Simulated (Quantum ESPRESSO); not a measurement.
# CuWO4: which magnetic order is lowest, part 2 of 2

A self-consistent run ends on one state, which hangs on the start. Several orders of CuWO4 are started in Quantum ESPRESSO and their energies compared.

Quantum ESPRESSO 7.5; LDA with U = 6 eV on Cu d (ortho-atomic projectors); plane waves with GBRV 1.5 LDA potentials, no spin-orbit coupling.

So far, absolute magnetization (μB): step 2 (run 1, typed as ferro ++) 2.11.

## (3) Run 2, typed as antiferro +−

File pw.in:

```
&CONTROL
  calculation = 'scf'
  prefix = 'pwscf'
  outdir = './tmp'
  pseudo_dir = './pseudo'
  disk_io = 'nowf'
/
&SYSTEM
  ibrav = 0
  celldm(1) = 8
  nat = 12
  ntyp = 4
  ecutwfc = 40
  ecutrho = 280
  nbnd = 73
  occupations = 'smearing'
  smearing = 'fd'
  degauss = 0.00367493
  nspin = 2
  starting_magnetization(1) = 0.0526
  starting_magnetization(2) = -0.0526
  starting_magnetization(3) = 0
  starting_magnetization(4) = 0
/
&ELECTRONS
  conv_thr = 2.4d-08
  electron_maxstep = 150
  mixing_beta = 0.3
/
ATOMIC_SPECIES
Cu1    63.5460 cu_lda_v1.2.uspp.F.UPF
Cu2    63.5460 cu_lda_v1.2.uspp.F.UPF
W     183.8400 w_lda_v1.2.uspp.F.UPF
O      15.9990 o_lda_v1.2.uspp.F.UPF
CELL_PARAMETERS alat
   1.1093637214616    0.0000000000000    0.0000000000000
   0.0490111256506    1.1501774026444    0.0000000000000
   0.1728010651790    0.0318361699831    1.3655729172783
ATOMIC_POSITIONS crystal
Cu1     0.4962000000    0.7638000000    0.6621000000
Cu2     0.5038000000    0.2362000000    0.3379000000
W       0.0166000000    0.7330000000    0.1745000000
W       0.9834000000    0.2670000000    0.8255000000
O       0.2481000000    0.5829000000    0.3556000000
O       0.7519000000    0.4171000000    0.6444000000
O       0.2243000000    0.5676000000    0.8769000000
O       0.7757000000    0.4324000000    0.1231000000
O       0.7293000000    0.9044000000    0.3859000000
O       0.2707000000    0.0956000000    0.6141000000
O       0.7845000000    0.9488000000    0.9036000000
O       0.2155000000    0.0512000000    0.0964000000
K_POINTS automatic
4 4 4 0 0 0
HUBBARD {ortho-atomic}
U Cu1-3d 6.0000
U Cu2-3d 6.0000
```

The run is started by

```console
$ OMP_NUM_THREADS=1 mpirun -n 4 pw.x -nk 4 -in pw.in > pw.out
```

The program printed:

```text
[banner, memory and clock lines left out]
Program PWSCF v.7.5 starts

     bravais-lattice index     =            0
     lattice parameter (alat)  =       8.0000  a.u.
     unit-cell volume          =     892.1208 (a.u.)^3
     number of atoms/cell      =           12
     number of atomic types    =            4
     number of electrons       =       114.00
     number of Kohn-Sham states=           73
     kinetic-energy cutoff     =      40.0000  Ry
     charge density cutoff     =     280.0000  Ry
     scf convergence threshold =      2.4E-08
     mixing beta               =       0.3000
     number of iterations used =            8  plain     mixing
     Exchange-correlation= SLA  PZ   NOGX NOGC
                           (   1   1   0   0   0   0   0)
     Hubbard projectors: ortho-atomic
     Hubbard parameters of DFT+U (Dudarev formulation) in eV:
     U(Cu1-3d) =  6.0000
     U(Cu2-3d) =  6.0000

     Internal variables: lda_plus_u =T, lda_plus_u_kind = 0

     Internal variables: orbital_resolved =F, hub_pot_fix =F, apply_U = F

     celldm(1)=   8.000000  celldm(2)=   0.000000  celldm(3)=   0.000000
     celldm(4)=   0.000000  celldm(5)=   0.000000  celldm(6)=   0.000000

     crystal axes: (cart. coord. in units of alat)
               a(1) = (   1.109364   0.000000   0.000000 )
               a(2) = (   0.049011   1.150177   0.000000 )
               a(3) = (   0.172801   0.031836   1.365573 )

     reciprocal axes: (cart. coord. in units 2 pi/alat)
               b(1) = (  0.901418 -0.038411 -0.113171 )
               b(2) = (  0.000000  0.869431 -0.020269 )
               b(3) = (  0.000000  0.000000  0.732293 )

     PseudoPot. # 1 for Cu read from file:
     cu_lda_v1.2.uspp.F.UPF
     Pseudo is Ultrasoft + core correction, Zval = 19.0

     PseudoPot. # 2 for Cu read from file:
     cu_lda_v1.2.uspp.F.UPF
     Pseudo is Ultrasoft + core correction, Zval = 19.0

     PseudoPot. # 3 for W  read from file:
     w_lda_v1.2.uspp.F.UPF
     Pseudo is Ultrasoft + core correction, Zval = 14.0

     PseudoPot. # 4 for O  read from file:
     o_lda_v1.2.uspp.F.UPF
     Pseudo is Ultrasoft + core correction, Zval =  6.0

     atomic species   valence    mass     pseudopotential
     Cu1              19.00    63.54600     Cu( 1.00)
     Cu2              19.00    63.54600     Cu( 1.00)
     W                14.00   183.84000     W ( 1.00)
     O                 6.00    15.99900     O ( 1.00)

     Starting magnetic structure
     atomic species   magnetization
     Cu1             0.053
     Cu2            -0.053
     W               0.000
     O               0.000

     No symmetry found

   Cartesian axes

     site n.     atom                  positions (alat units)
         1        Cu1    tau(   1) = (   0.7023126   0.8995842   0.9041458  )
         2        Cu2    tau(   2) = (   0.6288634   0.2824293   0.4614271  )
         3        W      tau(   3) = (   0.0844944   0.8486354   0.2382925  )
         4        W      tau(   4) = (   1.2466815   0.3333781   1.1272804  )
         5        O      tau(   5) = (   0.3652498   0.6817594   0.4855977  )
         6        O      tau(   6) = (   0.9659261   0.5002542   0.8799752  )
         7        O      tau(   7) = (   0.4281783   0.6807578   1.1974709  )
         8        O      tau(   8) = (   0.9029977   0.5012557   0.1681020  )
         9        O      tau(   9) = (   0.9200686   1.0525060   0.5269746  )
        10        O      tau(  10) = (   0.4111074   0.1295076   0.8385983  )
        11        O      tau(  11) = (   1.0729406   1.1200555   1.2339317  )
        12        O      tau(  12) = (   0.2582353   0.0619581   0.1316412  )

     number of k points=    36  Fermi-Dirac smearing, width (Ry)=  0.0037
                       cart. coord. in units 2pi/alat
        k(    1) = (   0.0000000   0.0000000   0.0000000), wk =   0.0156250
        k(    2) = (   0.0000000   0.0000000   0.1830733), wk =   0.0312500
        k(    3) = (   0.0000000   0.0000000  -0.3661467), wk =   0.0156250
        k(    4) = (   0.0000000   0.2173578  -0.0050674), wk =   0.0312500
        k(    5) = (   0.0000000   0.2173578   0.1780060), wk =   0.0312500
        [... 31 further k-points ...]

     Dense  grid:    70665 G-vectors     FFT dimensions: (  48,  50,  60)

     Smooth grid:    30509 G-vectors     FFT dimensions: (  36,  40,  45)

     Check: negative core charge=   -0.000002
     Generating pointlists ...
     new r_m :   0.1879 (alat units)  1.5030 (a.u.) for type    1
     new r_m :   0.1879 (alat units)  1.5030 (a.u.) for type    2
     new r_m :   0.1690 (alat units)  1.3519 (a.u.) for type    3
     new r_m :   0.1690 (alat units)  1.3519 (a.u.) for type    4

     Initial potential from superposition of free atoms

     starting charge     111.7994, renormalised to     114.0000

     negative rho (up, down):  6.247E-02 6.247E-02

     STARTING HUBBARD OCCUPATIONS:

     =================== HUBBARD OCCUPATIONS ===================
     ------------------------ ATOM    1 ------------------------
     Tr[ns(  1)] (up, down, total) =   5.00000  3.00000  8.00000
     Atomic magnetic moment for atom   1 =   2.00000
     [... lines left out ...]
     ------------------------ ATOM    2 ------------------------
     Tr[ns(  2)] (up, down, total) =   3.00000  5.00000  8.00000
     Atomic magnetic moment for atom   2 =  -2.00000
     [... lines left out ...]
     Number of occupied Hubbard levels =   16.0000

     Atomic wfc used for Hubbard projectors are orthogonalized

     Starting wfcs are   84 randomized atomic wfcs

     Self-consistent Calculation

     iteration #  1     ecut=    40.00 Ry     beta= 0.30
     Davidson diagonalization with overlap
     ethr =  1.00E-02,  avg # of iterations =  2.0

     =================== HUBBARD OCCUPATIONS ===================
     ------------------------ ATOM    1 ------------------------
     Tr[ns(  1)] (up, down, total) =   4.96555  4.55250  9.51805
     Atomic magnetic moment for atom   1 =   0.41304
     [... lines left out ...]
     ------------------------ ATOM    2 ------------------------
     Tr[ns(  2)] (up, down, total) =   4.55221  4.96548  9.51769
     Atomic magnetic moment for atom   2 =  -0.41327
     [... lines left out ...]
     Number of occupied Hubbard levels =   19.0357

     negative rho (up, down):  6.132E-02 6.132E-02

     total energy              =   -1382.72063964 Ry
     estimated scf accuracy    <       5.24040015 Ry

     total magnetization       =    -0.00 Bohr mag/cell
     absolute magnetization    =     1.53 Bohr mag/cell

     iteration #  2     ecut=    40.00 Ry     beta= 0.30
     Davidson diagonalization with overlap
     ethr =  4.60E-03,  avg # of iterations =  2.1

     negative rho (up, down):  6.191E-02 6.191E-02

     total energy              =   -1383.75134813 Ry
     estimated scf accuracy    <       0.78841801 Ry

     total magnetization       =    -0.00 Bohr mag/cell
     absolute magnetization    =     1.79 Bohr mag/cell

     [... further iterations left out ...]

     iteration # 17     ecut=    40.00 Ry     beta= 0.30
     Davidson diagonalization with overlap
     ethr =  8.84E-11,  avg # of iterations =  2.0

     negative rho (up, down):  6.237E-02 6.237E-02

     total energy              =   -1383.87555850 Ry
     estimated scf accuracy    <       0.00000003 Ry

     total magnetization       =    -0.00 Bohr mag/cell
     absolute magnetization    =     1.89 Bohr mag/cell

     iteration # 18     ecut=    40.00 Ry     beta= 0.30
     Davidson diagonalization with overlap
     ethr =  2.55E-11,  avg # of iterations =  2.0

     negative rho (up, down):  6.237E-02 6.237E-02

     Magnetic moment per site  (integrated on atomic sphere of radius R)
     atom   1 (R=0.188)  charge= 16.3346  magn=  0.7149
     atom   2 (R=0.188)  charge= 16.3346  magn= -0.7149
     atom   3 (R=0.169)  charge=  7.3971  magn= -0.0042
     atom   4 (R=0.169)  charge=  7.3971  magn=  0.0042
     atom   5 (R=0.169)  charge=  4.8238  magn= -0.0342
     atom   6 (R=0.169)  charge=  4.8238  magn=  0.0342
     atom   7 (R=0.169)  charge=  4.8295  magn=  0.0293
     atom   8 (R=0.169)  charge=  4.8295  magn= -0.0293
     atom   9 (R=0.169)  charge=  4.8010  magn= -0.0072
     atom  10 (R=0.169)  charge=  4.8010  magn=  0.0072
     atom  11 (R=0.169)  charge=  4.7825  magn= -0.0019
     atom  12 (R=0.169)  charge=  4.7825  magn=  0.0019

     End of self-consistent calculation

     =================== HUBBARD OCCUPATIONS ===================
     ------------------------ ATOM    1 ------------------------
     Tr[ns(  1)] (up, down, total) =   4.93881  4.23025  9.16906
     Atomic magnetic moment for atom   1 =   0.70856
     [... lines left out ...]
     ------------------------ ATOM    2 ------------------------
     Tr[ns(  2)] (up, down, total) =   4.23025  4.93881  9.16906
     Atomic magnetic moment for atom   2 =  -0.70856
     [... lines left out ...]
     Number of occupied Hubbard levels =   18.3381

     [... lines left out ...]
     the Fermi energy is     9.7185 ev

!    total energy              =   -1383.87555851 Ry
     estimated scf accuracy    <          8.8E-09 Ry
     smearing contrib. (-TS)   =      -0.00000000 Ry
     internal energy E=F+TS    =   -1383.87555851 Ry

     The total energy is F=E-TS. E is the sum of the following terms:
     one-electron contribution =    -859.16682726 Ry
     hartree contribution      =     485.66562766 Ry
     xc contribution           =    -215.60850925 Ry
     ewald contribution        =    -794.90885157 Ry
     Hubbard energy            =       0.14300191 Ry

     total magnetization       =     0.00 Bohr mag/cell
     absolute magnetization    =     1.89 Bohr mag/cell

     convergence has been achieved in  18 iterations
```

It took 2 min on 4 MPI ranks of Intel Xeon Platinum 8375C at 2.90GHz (Ice Lake), shared host; peak memory 1.3 GiB.

Spin moment in the atom's sphere by atom:

```csv
atom,spin moment in the atom's sphere (μB)
Cu1,0.715
Cu2,-0.715
W3,-0.004
W4,0.004
O5,-0.034
O6,0.034
O7,0.029
O8,-0.029
O9,-0.007
O10,0.007
O11,-0.002
O12,0.002
```

Numbers from this step:

* smearing term TS: 1.97e-8 eV
* magnetization: 0 μB
* absolute magnetization: 1.887 μB
* final state: antiferromagnetic

## (4) Ranking

An order is kept where moments of 0.15 μB or more survive with the typed signs; meshes match where a doubled cell samples the same k points as the first cell.

Orders:

| start | final state | typed order kept | energy over the lowest (meV a seeded atom) | largest site moment (μB) | net moment (μB a cell of the first run) | mesh matched | CPU time (s) |
| --- | --- | --- | --- | --- | --- | --- | --- |
| ferro ++ | ferromagnetic | yes | 4.632 | 0.7215 | 2 | yes | 529.2 |
| antiferro +- | antiferromagnetic | yes | 0 | 0.7149 | 0 | yes | 480.6 |

## (5) Occupations of the corrected shells in the lowest state

Occupations of the Hubbard shells:

```
block  type  shell  spin  electrons             occupation numbers
    1   Cu1     3d    up      4.939  0.983 0.986 0.989 0.990 0.991
    1   Cu1     3d  down       4.23  0.289 0.980 0.986 0.987 0.988
    2   Cu2     3d    up       4.23  0.289 0.980 0.986 0.987 0.988
    2   Cu2     3d  down      4.939  0.983 0.986 0.989 0.990 0.991
```

## (6) Summary of results

* lowest state found: antiferromagnetic (from antiferro +-)
* largest site moment: 0.715 μB
* next state with moments: ferromagnetic, 4.63 meV a seeded atom higher

In words: Only these 2 starts were compared; other wavevectors, canted and longer-period orders were not.

[Logs and program files are shortened in this print: banners, set-up blocks, solver, clock and traceback lines can be left out without a mark of their own.]

[Logs are printed without paths, hosts, clocks, repeated set-up lines and the standing remarks that a program may print on its own settings, such as how far it seeks lower states.]

[Hosts, paths, dates, database ids (printed as entryN), source tags and the programs' standing remarks are cut or masked in the printed files.]

[Where a cell is said to come from a database of computed structures, the database is the Materials Project.]
